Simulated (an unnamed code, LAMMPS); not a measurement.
## How settings change the result for liquid Al34Mg23Si43 (at. %) at 1700 K (115 atoms)

One fixed geometry of liquid Al34Mg23Si43 (at. %) at 1700 K (115 atoms) is solved on a ladder of settings. A setting counts as converged where the r.m.s. difference of forces stays under 1 % of the r.m.s. force.

Calculated with the unnamed code; Kohn-Sham DFT, PBE, PAW (set soft_2), plane waves.

### 1. The structure

The cell holds 115 atoms: 39 Al, 26 Mg and 50 Si. Its edges and angles: a = 14.319 Å, b = 14.319 Å, c = 14.319 Å, α = 90.0°, β = 90.0°, γ = 90.0°. 115 atoms (39 Al, 26 Mg, 50 Si) placed at random at 2.19 g/cm³, melted at 2000 K for 10 ps at fixed volume with the MEAM Al-Si-Mg-Cu-Fe potential (Jelinek et al., Phys. Rev. B 85, 245102 (2012)). Snapshot at the end of a hold of 10 ps at 1700 K and zero pressure.

What the set-up can't give: The starting topology of bonds comes from the classical model, and needn't be the one that DFT or experiment would give. The electron count is odd and the run has no spin polarisation, so levels at the top are partly filled by construction. Only the Γ point is sampled in the main run, in a cell whose shortest periodic width is 14 Å.

### 2. Making the structure

A classical potential makes the cell, at a small fraction of what the same run would cost in DFT.

This step: classical MD, MEAM Al-Si-Mg-Cu-Fe potential (Jelinek et al., Phys. Rev. B 85, 245102 (2012)) (LAMMPS 22 Jul 2025 - Update 4).

Input file in.lmp:

```
# melt-quench of Al39Mg26Si50
units metal
atom_style atomic
boundary p p p
region box block 0 13.2896 0 13.2896 0 13.2896
create_box 3 box
mass 1 26.9815   # Al
mass 2 24.3050   # Mg
mass 3 28.0850   # Si
create_atoms 1 random 39 574347 NULL overlap 1.97 maxtry 2000
create_atoms 2 random 26 574354 NULL overlap 1.97 maxtry 2000
create_atoms 3 random 50 574361 NULL overlap 1.97 maxtry 2000
pair_style meam
pair_coeff * * library.meam AlS SiS MgS CuS FeS AlSiMgCuFe.meam AlS MgS SiS
neigh_modify delay 0 every 1 check yes
thermo_style custom step time temp pe press density
thermo_modify norm yes
timestep 0.002
thermo 100
min_style cg
minimize 1e-4 1e-4 200 2000
reset_timestep 0
velocity all create 2000 574348 mom yes dist gaussian
fix lim all nve/limit 0.05
fix lan all langevin 2000 2000 0.2 574349 zero yes
thermo 500
run 1000 post no
unfix lim
unfix lan
thermo 833
fix md all nvt temp 2000 2000 0.2
run 5000 post no
unfix md
thermo 833
fix md all npt temp 2000 1700 0.2 iso 0 0 2
run 2500 post no
unfix md
compute msd all msd com yes
thermo 1250
fix md all npt temp 1700 1700 0.2 iso 0 0 2
run 5000 post no
print "== T1700: mean square displacement over the hold $(c_msd[4]:%.2f) A^2"
unfix md
uncompute msd
write_dump all custom T1700.dump id type xs ys zs modify sort id
```

Started as:

```
$ lmp -in in.lmp -log none -nocite
```

Numbers of over 12 decimals in the logs are rounded to 6 here.

The program printed:

```text
LAMMPS (22 Jul 2025 - Update 4)
Created orthogonal box = (0 0 0) to (13.2896 13.2896 13.2896)
Created 39 atoms
Created 26 atoms
Created 50 atoms
   Step          Time           Temp          PotEng         Press         Density
         0   0              0             -1.3996018      349658.45      2.1850538
        12   0.024          0             -2.7252543      85884.522      2.1850538
Minimization stats:
  Stopping criterion = energy tolerance
  Energy initial, next-to-last, final =
     -1.39960182204718  -2.72516518647061  -2.72525429880214
[... 16 lines left out ...]
   Step          Time           Temp          PotEng         Press         Density
[... 5 lines left out ...]
   Step          Time           Temp          PotEng         Press         Density
[... 2 lines left out ...]
     10000   20             1516.3319     -2.8331539     -3169.5137      1.5715297
     11250   22.5           1696.9123     -2.8936283     -1910.1668      1.8249122
     12500   25             1599.3615     -2.9175772      9225.3774      1.8610703
     13500   27             1757.4285     -2.8118997      723.504        1.7467236
== T1700: mean square displacement over the hold 83.34 A^2
```

### 3. Plane-wave single point

The first run fixes the reference, at a cutoff of 420 eV.

Input file input.yaml:

```yaml
crystal:
  lattice:
    - [14.31939, 0.0, 0.0]
    - [0.0, 14.31939, 0.0]
    - [0.0, 0.0, 14.31939]
  atoms:
    - { symbol: Al, position: [0.87731, 0.09955, 0.64766] }
    - { symbol: Al, position: [0.70371, 0.7812, 0.9962] }
    - { symbol: Al, position: [0.18402, 0.62195, 0.24459] }
    - { symbol: Al, position: [0.53908, 0.83532, 0.90946] }
    - { symbol: Al, position: [0.20824, 0.52065, 0.94961] }
    - { symbol: Al, position: [0.68909, 0.35807, 0.44872] }
    - { symbol: Al, position: [0.71122, 0.53821, 0.30938] }
    - { symbol: Al, position: [0.86072, 0.67444, 0.76538] }
    - { symbol: Al, position: [0.69704, 0.97078, 0.00879] }
    - { symbol: Al, position: [0.29963, 0.52398, 0.7324] }
    - { symbol: Al, position: [0.12036, 0.37414, 0.68497] }
    - { symbol: Al, position: [0.98234, 0.83955, 0.7303] }
    - { symbol: Al, position: [0.08065, 0.61859, 0.70608] }
    - { symbol: Al, position: [0.84918, 0.63441, 0.96414] }
    - { symbol: Al, position: [0.1055, 0.76864, 0.91583] }
    - { symbol: Al, position: [0.92885, 0.95654, 0.1207] }
    - { symbol: Al, position: [0.93922, 0.42871, 0.7444] }
    - { symbol: Al, position: [0.09351, 0.80709, 0.39064] }
    - { symbol: Al, position: [0.10653, 0.71072, 0.08585] }
    - { symbol: Al, position: [0.76362, 0.27384, 0.2636] }
    - { symbol: Al, position: [0.42313, 0.4699, 0.91126] }
    - { symbol: Al, position: [0.75457, 0.62011, 0.12253] }
    - { symbol: Al, position: [0.13725, 0.35058, 0.10992] }
    - { symbol: Al, position: [0.25437, 0.3369, 0.93067] }
    - { symbol: Al, position: [0.79037, 0.0979, 0.82829] }
    - { symbol: Al, position: [0.05226, 0.34861, 0.31101] }
    - { symbol: Al, position: [0.70308, 0.02495, 0.31064] }
    - { symbol: Al, position: [0.33321, 0.77713, 0.72497] }
    - { symbol: Al, position: [0.01159, 0.54894, 0.93044] }
    - { symbol: Al, position: [0.89489, 0.9193, 0.36477] }
    - { symbol: Al, position: [0.57374, 0.85896, 0.12439] }
    - { symbol: Al, position: [0.69323, 0.16412, 0.55798] }
    - { symbol: Al, position: [0.07827, 0.93924, 0.01938] }
    - { symbol: Al, position: [0.91706, 0.78104, 0.01057] }
    - { symbol: Al, position: [0.8389, 0.75951, 0.59654] }
    - { symbol: Al, position: [0.09034, 0.97755, 0.51445] }
    - { symbol: Al, position: [0.28582, 0.44456, 0.0808] }
    - { symbol: Al, position: [0.94759, 0.1028, 0.26482] }
    - { symbol: Al, position: [0.9955, 0.65901, 0.26374] }
    - { symbol: Mg, position: [0.52883, 0.51805, 0.68353] }
    - { symbol: Mg, position: [0.31567, 0.13498, 0.95396] }
    - { symbol: Mg, position: [0.34162, 0.43305, 0.4007] }
    - { symbol: Mg, position: [0.63979, 0.6699, 0.80977] }
    - { symbol: Mg, position: [0.32387, 0.97642, 0.71609] }
    - { symbol: Mg, position: [0.78806, 0.85556, 0.17992] }
    - { symbol: Mg, position: [0.76369, 0.38549, 0.08627] }
    - { symbol: Mg, position: [0.57289, 0.81023, 0.6672] }
    - { symbol: Mg, position: [0.69062, 0.77853, 0.40372] }
    - { symbol: Mg, position: [0.29159, 0.20555, 0.73652] }
    - { symbol: Mg, position: [0.83716, 0.54731, 0.59517] }
    - { symbol: Mg, position: [0.18803, 0.15456, 0.2496] }
    - { symbol: Mg, position: [0.39813, 0.99739, 0.09447] }
    - { symbol: Mg, position: [0.62964, 0.30192, 0.66083] }
    - { symbol: Mg, position: [0.34862, 0.2297, 0.53153] }
    - { symbol: Mg, position: [0.25813, 0.9237, 0.36804] }
    - { symbol: Mg, position: [0.90439, 0.26021, 0.79364] }
    - { symbol: Mg, position: [0.57831, 0.13311, 0.90319] }
    - { symbol: Mg, position: [0.45728, 0.57132, 0.09373] }
    - { symbol: Mg, position: [0.60453, 0.37669, 0.88966] }
    - { symbol: Mg, position: [0.33678, 0.82238, 0.88763] }
    - { symbol: Mg, position: [0.48273, 0.21061, 0.2219] }
    - { symbol: Mg, position: [0.36335, 0.76511, 0.47981] }
    - { symbol: Mg, position: [0.88846, 0.30628, 0.41486] }
    - { symbol: Mg, position: [0.64578, 0.03712, 0.6883] }
    - { symbol: Mg, position: [0.7714, 0.17788, 0.09385] }
    - { symbol: Si, position: [0.50213, 0.31797, 0.49707] }
    - { symbol: Si, position: [0.91672, 0.61786, 0.12054] }
    - { symbol: Si, position: [0.13807, 0.9228, 0.80032] }
    - { symbol: Si, position: [0.81737, 0.6951, 0.28397] }
    - { symbol: Si, position: [0.23291, 0.4379, 0.25428] }
    - { symbol: Si, position: [0.97633, 0.22773, 0.06837] }
    - { symbol: Si, position: [0.42082, 0.99061, 0.90353] }
    - { symbol: Si, position: [0.82244, 0.49886, 0.83896] }
    - { symbol: Si, position: [0.60495, 0.05228, 0.1727] }
    - { symbol: Si, position: [0.27383, 0.6563, 0.0954] }
    - { symbol: Si, position: [0.55559, 0.18938, 0.38445] }
    - { symbol: Si, position: [0.90367, 0.37813, 0.93499] }
    - { symbol: Si, position: [0.48158, 0.21287, 0.754] }
    [... 31 atom lines left out ...]
    - { symbol: Si, position: [0.42496, 0.63255, 0.59715] }
    - { symbol: Si, position: [0.98587, 0.7085, 0.8519] }
    - { symbol: Si, position: [0.46211, 0.03981, 0.44482] }
    - { symbol: Si, position: [0.48158, 0.22157, 0.04252] }
    - { symbol: Si, position: [0.06846, 0.50155, 0.2817] }
    - { symbol: Si, position: [0.14159, 0.10086, 0.61954] }
kpoints:
  mp_grid: { grid: [1, 1, 1] }
hamiltonian:
  xc: pbe
scf:
  occupations: { method: fermi_dirac, width: 0.025 }
output:
  forces: true
  stress: true
  populations: true
  dos:
    method: { smearing: { sigma: 0.1 } }
    de: 0.1
    projected: { site_lists: { Al: [Al], Mg: [Mg], Si: [Si] } }
  eigenvalues: true
  write_density: true
  write_potential: true
  volumetric_format: npy
```

Started as:

```
$ dft run input.yaml --threads 8 --pin off --max-ram 15872MiB --backend cpu --events-out ev --progress --plain --runs-dir out
```

The program printed:

```text
Engine: dft, aarch64-unknown-linux-gnu
Pseudopotentials: kind: paw
Pseudopotential: Al, paw, valence charge 3, recommended cutoff 420 eV (normal), Al.paw
Pseudopotential: Mg, paw, valence charge 10, recommended cutoff 420 eV (normal), Mg.paw
Pseudopotential: Si, paw, valence charge 4, recommended cutoff 420 eV (normal), Si.paw
[... 5 lines on functional and potentials left out ...]
Crystal: 115 atoms, lattice volume = 2936.118 Å³
Basis set: ecut = 420 eV, 57363 PW (Γ), exchange–correlation on 192×192×192 points (8 copies of the dense FFT grid, shifted against one another)
Bands: 404, of which v1, the nominal top of the filled ones, is band 289 counted from 1 (288 counted from 0)
Symmetry: 1 space group operations
Space group: P1 (ITA 1), of the structure as read, at distance tolerance 1.4e-4 Å
k-points: 1
[... 7 lines on functional and potentials left out ...]
Initial density: superposition of atomic densities (neutral atoms: chi_scale 0, normalization atom), corrected by the library's trained network
Initial wavefunctions: pseudopotential atomic-orbital guess
Functional: x = pbe(κ = 0.804, μ = 0.219515), c = pbe(β = 0.066725)
SCF iter   1: F=—  HF=-102702.485050 eV  |F-HF|=—  |Δ(HF+E_count)|=         —  Δρ=3.43e-3  dr2=2.27e0  ethr=1.77e-3  ⟨swp⟩=7.0  Hψ=1812  notcnv=0  defer=60
preconditioner: auto → Kerker (q_TF=auto, 2.080 Å⁻¹)  [metal: Δε(μ)=0.024 eV  Ē_g=5.862 eV  σ=0.025 eV  W_gap=0.23  n_scr=460 (ndim 8)  ℏωp=13.2 eV  f_vac=0.007  D(μ)=63.56/eV (n_scr^D=388)]
SCF iter   2: F=—  HF=-102702.341986 eV  |F-HF|=—  |Δ(HF+E_count)|=   1.43e-1  Δρ=2.01e-3  dr2=7.01e-1  ethr=3.93e-4  ⟨swp⟩=1.0  Hψ=465  notcnv=0  defer=68
SCF iter   3: F=—  HF=-102702.267823 eV  |F-HF|=—  |Δ(HF+E_count)|=   7.42e-2  Δρ=4.60e-4  dr2=3.06e-2  ethr=1.21e-4  ⟨swp⟩=2.0  Hψ=398  notcnv=0  defer=80
SCF iter   4: F=—  HF=-102702.266246 eV  |F-HF|=—  |Δ(HF+E_count)|=   1.58e-3  Δρ=1.93e-4  dr2=5.88e-3  ethr=5.30e-6  ⟨swp⟩=2.0  Hψ=387  notcnv=0  defer=82
SCF iter   5: F=—  HF=-102702.266497 eV  |F-HF|=—  |Δ(HF+E_count)|=   2.51e-4  Δρ=8.07e-5  dr2=1.27e-3  ethr=1.02e-6  ⟨swp⟩=2.0  Hψ=356  notcnv=0  defer=82
SCF iter   6: F=—  HF=-102702.266666 eV  |F-HF|=—  |Δ(HF+E_count)|=   1.69e-4  Δρ=3.68e-5  dr2=2.41e-4  ethr=2.20e-7  ⟨swp⟩=2.0  Hψ=444  notcnv=0  defer=82
SCF iter   7: F=—  HF=-102702.266698 eV  |F-HF|=—  |Δ(HF+E_count)|=   3.20e-5  Δρ=1.70e-5  dr2=6.65e-5  ethr=4.18e-8  ⟨swp⟩=2.0  Hψ=497  notcnv=0  defer=82
SCF iter   8: F=—  HF=-102702.268136 eV  |F-HF|=—  |Δ(HF+E_count)|=   1.44e-3  Δρ=8.16e-6  dr2=1.08e-5  ethr=1.15e-8  ⟨swp⟩=2.0  Hψ=548  notcnv=0  defer=82
SCF iter   9: F=—  HF=-102702.268141 eV  |F-HF|=—  |Δ(HF+E_count)|=   4.56e-6  Δρ=3.46e-6  dr2=2.17e-6  ethr=1.87e-9  ⟨swp⟩=2.0  Hψ=466  notcnv=0  defer=82
SCF iter  10: F=—  HF=-102702.268142 eV  |F-HF|=—  |Δ(HF+E_count)|=   8.25e-7  Δρ=1.64e-6  dr2=4.45e-7  ethr=3.77e-10  ⟨swp⟩=2.0  Hψ=466  notcnv=0  defer=82
SCF iter  11: F=-102702.268142 eV  HF=-102702.268142 eV  |F-HF|=4.87e-9  |Δ(HF+E_count)|=   1.61e-7  Δρ=7.57e-7  dr2=8.13e-8  ethr=1.73e-11  ⟨swp⟩=21.0  Hψ=3403  notcnv=0
SCF 1 converged in 11 iterations: F = -102702.268142 eV  dr2 = 8.13e-8
  greatest PAW one-centre occupation: 1.000 electrons in one spin orbital (limit 2), on the Mg atom at site 57 (counted from 0), in its partial waves of l = 0
SCF converged after 11 iterations
Free energy (F): -102702.268142 eV
Harris-Foulkes:  -102702.268142 eV  (|F-HF|=4.87e-9)
Internal energy: -102702.121399 eV  (E = F + TS)
E sigma→0 (E₀):  -102702.194771 eV
Entropy (-TS):   -0.146743 eV (-1.276 meV/atom)
Fermi energy:    4.183173 eV
--- Per-component energies (eV) ---
  E_band       = -9736.097367
  E_kinetic    = 4564.766159
  E_local      = -56488.299173  (includes V_loc(G=0)·N_el)
  E_nonlocal   = 4197.251927
  E_hartree    = 21605.171166
  E_xc         = -4913.346375
  E_vxc        = -4236.355948  (∫ρ·V_xc dr)
  E_paw        = -51441.178631  (= ΣΔE_a)
  E_vpaw       = -983.807125  (= ΣTr[D̂ρ^β])
  E_aug_tail   = 0.000213  (compensation charges beyond the density's cutoff)
  E_ewald      = -20226.486685
  E_smearing   = -0.146743  (= −TS)
  E_closure    = -0.000000  (closes the sum)
  Σ components = -102702.268142   (vs F -102702.268142, Δ=0.00e0)
--- Forces (eV/Å), atoms counted from 1 ---
  atom   1  Al    -0.38591938     0.65036126    -0.28066909
  atom   2  Al     0.23978436    -0.47917179     0.12163453
  atom   3  Al     0.53953643     0.41222924     0.27179878
  atom   4  Al    -0.10947112     0.31096548     0.07064339
  atom   5  Al     0.15139253     1.86048352     0.38467634
  atom   6  Al    -0.47493876    -0.29273293    -0.27929990
  atom   7  Al    -0.17918436    -0.11422960    -0.15840278
  atom   8  Al    -1.97640248    -0.68509443    -1.46419273
  atom   9  Al    -0.05114948     0.28121909     0.22182563
  atom  10  Al     0.16553633    -0.14062370     0.77503731
  atom  11  Al    -0.34741152    -0.83192048    -2.00102720
  atom  12  Al     0.13633065    -0.96671691     0.05459041
  atom  13  Al    -0.00896442    -0.11005198     0.05170090
  atom  14  Al    -1.48822186    -1.16562095    -1.17468702
[...]
atom 114  Si     0.43007032     1.24076365    -0.65065304
  atom 115  Si     0.41623029     0.64903835     0.56386311
  max |Σ_I F_I| component: 4.70e-5 eV/Å
--- Stress (GPa, compression-positive) ---
       -3.890329       0.574431       0.476963
        0.574431      -4.000367       0.182275
        0.476963       0.182275      -3.626001
  P = ⅓ Tr σ = -3.8389 GPa (-38.389 kbar)
--- Band table (eV) ---
  k-point 0: bands = ["-72.6438", "-72.4493", "-72.4477", "-72.3539", [... 388 levels ...], "7.4232", "7.4523", "7.4881", "7.5090", "7.5495", "7.5567", "7.6018", "7.6370", "7.6673", "7.7017", "7.7238", "7.7511"]
--- Löwdin populations: 115 sites ---
  site symbol       q [e]
     0     Al      3.1306
     1     Al      3.2240
     2     Al      2.8567
[...]
114     Si      4.1875
  spilling = 0.013021 (of n_electrons = 577.000000)
```

It took 22 s on 8 threads of Arm Neoverse V2, shared host; peak memory 3.4 GiB; 2.8 min of CPU time.

Read from the output:

```
free energy                             : -102702.2681 eV
free energy per atom                    : -893.0632 eV/atom
SCF cycles                              : 11
pressure                                : -3.839 GPa
r.m.s. force component                  : 0.7533 eV/Å
longest force                           : 4.287 eV/Å
Fermi energy                            : 4.183 eV
levels partly filled by over 2 per cent : 6
spilling of the projection              : 0.01302
```

The r.m.s. force component of 0.75 eV/Å and the pressure of -3.8 GPa set the scale for the differences below.

### 4. K-mesh 2×2×2

Large cells are often run on few k-points; this run checks whether the reference had enough.

input.yaml, the sections that differ from step 3:

```yaml
kpoints:
  mp_grid: { grid: [2, 2, 2] }
output:
  forces: true
  stress: true
  populations: intrinsic
  dos:
    method: { smearing: { sigma: 0.08 } }
    de: 0.1
    projected: { site_lists: { Al: [Al], Mg: [Mg], Si: [Si] } }
  eigenvalues: true
# crystal, hamiltonian, scf: as in step 3
```

The program printed:

```text
[...]
Crystal: 115 atoms, lattice volume = 2936.118 Å³
Basis set: ecut = 420 eV, 57363 PW (Γ), exchange–correlation on 192×192×192 points (8 copies of the dense FFT grid, shifted against one another)
Bands: 404, of which v1, the nominal top of the filled ones, is band 289 counted from 1 (288 counted from 0)
Symmetry: 1 space group operations
[...]
k-points: 8
[...]
SCF iter   1: F=—  HF=-102701.517880 eV  |F-HF|=—  |Δ(HF+E_count)|=         —  Δρ=2.41e-3  dr2=8.63e-1  ethr=1.77e-3  ⟨swp⟩=6.6  Hψ=14444  notcnv=0  defer=459
[...]
SCF iter  10: F=—  HF=-102701.461216 eV  |F-HF|=—  |Δ(HF+E_count)|=   3.77e-7  Δρ=1.14e-6  dr2=1.77e-7  ethr=1.52e-10  ⟨swp⟩=2.0  Hψ=3743  notcnv=0  defer=653
SCF iter  11: F=-102701.461216 eV  HF=-102701.461216 eV  |F-HF|=6.69e-10  |Δ(HF+E_count)|=   7.22e-8  Δρ=5.21e-7  dr2=3.80e-8  ethr=1.73e-11  ⟨swp⟩=16.5  Hψ=16982  notcnv=0
SCF 1 converged in 11 iterations: F = -102701.461216 eV  dr2 = 3.80e-8
[...]
SCF converged after 11 iterations
Free energy (F): -102701.461216 eV
[...]
Internal energy: -102701.342298 eV  (E = F + TS)
E sigma→0 (E₀):  -102701.401757 eV
Entropy (-TS):   -0.118918 eV (-1.034 meV/atom)
Fermi energy:    4.185970 eV
[...]
Σ components = -102701.461216   (vs F -102701.461216, Δ=0.00e0)
--- Forces (eV/Å), atoms counted from 1 ---
  atom   1  Al    -0.36179980     0.67471673    -0.34998713
  atom   2  Al     0.22276684    -0.49453086     0.04165568
  atom   3  Al     0.62835781     0.50133041     0.28245956
  atom   4  Al    -0.05260256     0.24993337     0.18854793
[...]
atom 115  Si     0.52456413     0.58054169     0.60180731
  max |Σ_I F_I| component: 3.08e-5 eV/Å
--- Stress (GPa, compression-positive) ---
       -4.259130       0.603429       0.539495
        0.603429      -3.601135       0.003590
        0.539495       0.003590      -3.530766
  P = ⅓ Tr σ = -3.7970 GPa (-37.970 kbar)
--- Band table (eV; the first three rows and the last of 8) ---
[...]
--- intrinsic populations: 115 sites ---
  site symbol       q [e]
     0     Al      3.1854
     1     Al      3.3008
     2     Al      2.9211
[...]
114     Si      4.2695
  spilling = 0.000000 (of n_electrons = 577.000000)
```

Elapsed: 3.9 min, on 8 threads; peak memory 11 GiB; 29 min of CPU time.

The program notes that it cut back its work space to fit the memory limit.

Forces differ from the reference by 100 meV/Å r.m.s., 13 % of their size, far over a tolerance of 1 %; the energy by +7.0 meV/atom and the pressure by +0.042 GPa. It took 3.9 min and 11 cycles; the reference's time can't be set against it, since the two runs asked for unlike analyses. This is the tighter run, so the reference isn't converged in this setting (nor is this run shown to be).

(Continued in part 2 of 3.)

[Logs are printed without paths, hosts, clocks, repeated set-up lines and the standing remarks that a program may print on its own settings, such as how far it seeks lower states.]

[Hosts, paths, dates, database ids (printed as entryN), source tags and the programs' standing remarks are cut or masked in the printed files.]
